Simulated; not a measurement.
**K2RbCoF6 (Fm-3m): how G0W0 depends on its starting point**

How much of the starting functional survives in the G0W0 gap of K2RbCoF6 (Fm-3m)?

Calculated with an electronic-structure code; G0W0 on several functionals, plane waves, PAW.

Report form: the programs' logs are mostly left out.

In doubt: one-shot GW on d or f shells is unsure, so the values of those runs are not to be relied on; masses and optical values from hybrid runs of this build are listed as unsure, which bears on the screening that GW takes from such a start.

**1. The starting structure**

It takes space group Fm-3m (No. 225, cubic). Conventional cell: a = 8.955 Å, b = 8.955 Å, c = 8.955 Å, α = 90.00°, β = 90.00°, γ = 90.00°. K has 12 F at 3.19 Å nearest. Nearest to Rb lie 6 F at 2.61 Å. Co has 6 F at 1.87 Å nearest. Nearest to F lie 1 Co at 1.87 Å and 1 Rb at 2.61 Å and 4 K at 3.19 Å. Farther neighbours and most contacts between anions are not listed.

The cell and positions are those that the Materials Project relaxed with its own functionals (PBE, PBE+U or r2SCAN), kept fixed.

**2. G0W0 on PBE**

Now the one-shot GW correction: screening in the RPA, then the self-energy of the levels asked for. This step takes PAW set soft_1 files.

This step: G0W0 on PBE, plane waves, PAW; PAW set soft_1.

input.yaml reads:

```yaml
crystal:
  lattice:
    - [0.0, 4.4773684629, 4.4773684629]
    - [4.4773684629, 0.0, 4.4773684629]
    - [4.4773684629, 4.4773684629, 0.0]
  atoms:
    - { symbol: K, position: [0.75, 0.75, 0.75] }
    - { symbol: K, position: [0.25, 0.25, 0.25] }
    - { symbol: Rb, position: [0.5, 0.5, 0.5] }
    - { symbol: Co, position: [0.0, 0.0, 0.0] }
    - { symbol: F, position: [0.791258, 0.208742, 0.208742] }
    - { symbol: F, position: [0.208742, 0.208742, 0.791258] }
    - { symbol: F, position: [0.208742, 0.791258, 0.791258] }
    - { symbol: F, position: [0.208742, 0.791258, 0.208742] }
    - { symbol: F, position: [0.791258, 0.208742, 0.791258] }
    - { symbol: F, position: [0.791258, 0.791258, 0.208742] }
kpoints:
  mp_grid: { grid: [4, 4, 4] }
hamiltonian:
  xc: pbe
  pseudopotentials: { kind: paw, paw: { folder: soft_1 } }
scf:
  occupations: { method: fixed }
gw:
  n_empty_bands: 984
  ecut_chi: 180.0
  qp_bands: [v3, c3]
  qp_kpoints: band_edges
  screening: { model: contour_deformation }
```

Launch:

```console
dft run input.yaml --threads 2 --pin off --max-ram 92160MiB --backend cuda --events-out ev --progress --plain --runs-dir out --devices 1 --max-vram 13GiB
```

The job ended after 49 s (1 × NVIDIA H100 80GB HBM3 (shared by 6 runs) with 2 threads of AMD EPYC 7R13 (Zen 3), shared host; peak memory 3.4 GiB).

This step gave:

| Quantity | Value |
| --- | --- |
| bands summed | 1027 |
| RPA ε∞ on this mesh (eigenvalues) | 2.159, 2.159, 2.159 |
| plane waves in the screening matrix | 941 |
| q-points in the mesh | 64 |
| G0W0 gap on the mesh | 4.960 eV |
| k of the valence top | 0, -0.5, -0.5 |
| k of the conduction bottom | 0, -0.5, -0.5 |
| starting gap on the mesh | 1.566 eV |
| Z at the valence top | 0.6946 |
| Z at the conduction bottom | 0.7242 |
| least direct G0W0 gap on the computed points | 4.960 eV |

The gap on the mesh goes from 1.57 eV to 4.96 eV, a correction of +3.39 eV. Between the two edge states, bare exchange in place of the xc potential would open the gap by 17.75 eV, and correlation takes back 14.36 eV.

**3. G0W0 on HSE06**

One-shot GW remembers its start. Another functional's orbitals and levels show by how much.

This step: G0W0 on HSE06, plane waves, PAW; PAW set soft_1.

Changes to input.yaml since step 2:

```diff
@@ -19,3 +19,3 @@
 hamiltonian:
-  xc: pbe
+  xc: hse06
   pseudopotentials: { kind: paw, paw: { folder: soft_1 } }
```

Run time: 2.1 min. Hardware: 1 × NVIDIA H100 80GB HBM3 (shared by 6 runs) with 2 threads; peak memory 3.7 GiB.

Numbers from this step:

| Property | Result |
| --- | --- |
| bands summed | 1027 |
| RPA ε∞ on this mesh (eigenvalues) | 1.880, 1.880, 1.880 |
| plane waves in the screening matrix | 941 |
| q-points in the mesh | 64 |
| G0W0 gap on the mesh | 7.385 eV |
| k of the valence top | 0, -0.5, -0.5 |
| k of the conduction bottom | 0, -0.5, -0.5 |
| starting gap on the mesh | 5.397 eV |
| Z at the valence top | 0.7681 |
| Z at the conduction bottom | 0.7775 |
| least direct G0W0 gap on the computed points | 7.385 eV |

Against the run with 4×4×4 mesh, 984 empty bands, screening to 180 eV, PAW set soft_1 files on PBE, the gap moves by +2.42 eV, while the start moved by +3.83 eV.

**4. G0W0 on PBE0**

This step: G0W0 on PBE0, plane waves, PAW; PAW set soft_1.

Changes to input.yaml since step 3:

```diff
@@ -19,3 +19,3 @@
 hamiltonian:
-  xc: hse06
+  xc: pbe0
   pseudopotentials: { kind: paw, paw: { folder: soft_1 } }
```

Elapsed: 2.5 min, on 1 × NVIDIA H100 80GB HBM3 (shared by 6 runs) with 2 threads; peak memory 3.7 GiB.

This step gave:

```yaml
bands_summed: 1027
rpa_eps_infinity_on_this_mesh_eigenvalues: 1.837, 1.837, 1.837
plane_waves_in_the_screening_matrix: 941
g0w0_gap_on_the_mesh: 7.754 eV
k_of_the_valence_top: 0, -0.5, -0.5
k_of_the_conduction_bottom: 0, -0.5, -0.5
starting_gap_on_the_mesh: 6.207 eV
least_direct_g0w0_gap_on_the_computed_points: 7.754 eV
```

Against the run with 4×4×4 mesh, 984 empty bands, screening to 180 eV, PAW set soft_1 files on HSE06, the gap moves by +0.37 eV, while the start moved by +0.81 eV.

**5. Side by side**

All on the 4×4×4 mesh with 984 empty bands and screening to 180 eV. Times are wall times on 1 × NVIDIA H100 80GB HBM3 (shared by 6 runs) with 2 threads of AMD EPYC 7R13 (Zen 3), shared host, good to a factor of about two.

```
start  starting gap (eV)  shift (eV)  G0W0 gap (eV)  RPA ε∞ (harmonic mean)  Z (valence, conduction)     time
  PBE               1.57       +3.39           4.96                    2.16               0.69, 0.72     49 s
HSE06               5.40       +1.99           7.38                    1.88               0.77, 0.78  2.1 min
 PBE0               6.21       +1.55           7.75                    1.84               0.78, 0.79  2.5 min
```

How the two edges are built up, in eV (the quasiparticle level is the starting level plus Σx plus Σc less Vxc):

```
  run               edge  start      Σx     Σc     Vxc     Z    QP
  PBE        valence top   3.88  -42.24   8.10  -33.04  0.69  2.77
  PBE  conduction bottom   5.44  -23.39  -6.26  -31.94  0.72  7.73
HSE06        valence top   0.92  -41.31   6.76  -34.35  0.77  0.71
HSE06  conduction bottom   6.32  -22.23  -6.12  -30.13  0.78  8.10
 PBE0        valence top   0.49  -41.28   6.57  -34.72  0.78  0.49
 PBE0  conduction bottom   6.70  -22.20  -5.94  -29.70  0.79  8.25
```

For a hybrid start, Vxc holds its share of exact exchange.

**6. Outcome**

| Property | Result |
| --- | --- |
| G0W0@PBE | 4.96 eV (start 1.57 eV) |
| G0W0@HSE06 | 7.38 eV (start 5.40 eV) |
| G0W0@PBE0 | 7.75 eV (start 6.21 eV) |
| known limits | not at the basis limit; no spin polarisation; d states lean on the start; no spin-orbit coupling |

In words: The starting gaps span 4.64 eV and the G0W0 gaps 2.79 eV. Between PBE and PBE0, 2.79 eV of the 4.64 eV survives, 60 %. PBE0 screens less than PBE (ε∞ 1.84 against 2.16). Of the 2.79 eV by which its G0W0 gap is higher, the correlation part gives +1.84 eV, and exchange with the one-particle terms, which follow the orbitals, +0.95 eV. The smallest correction, +1.55 eV, is on PBE0, the start nearest to reproducing itself. Bands and cutoff are finite, so the gap is not at the basis limit. The miss can reach some tenths of an eV and take either sign; the mesh is an error of its own. The runs have no spin polarisation. For a closed low-spin shell that is the natural state; where a d or f shell is open it is a constraint, and the gap is then not the crystal's own. With d states at the gap, one-shot GW leans hard on its start. The many-body steps are scalar-relativistic: spin-orbit coupling is not in them.

[Paths, hosts, dates, memory and timing lines, banners, echoed tables and standing remarks are left out of the program output.]

[Logs are printed without paths, hosts, clocks, repeated set-up lines and the standing remarks that a program may print on its own settings, such as how far it seeks lower states.]

[Runs of the session that timed out or met a known fault of the program may be left out.]

[Cells called generated may have been cut or substituted from an entry of the Crystallography Open Database or the Materials Project.]

[Hosts, paths, dates, database ids (printed as entryN), source tags and the programs' standing remarks are cut or masked in the printed files.]
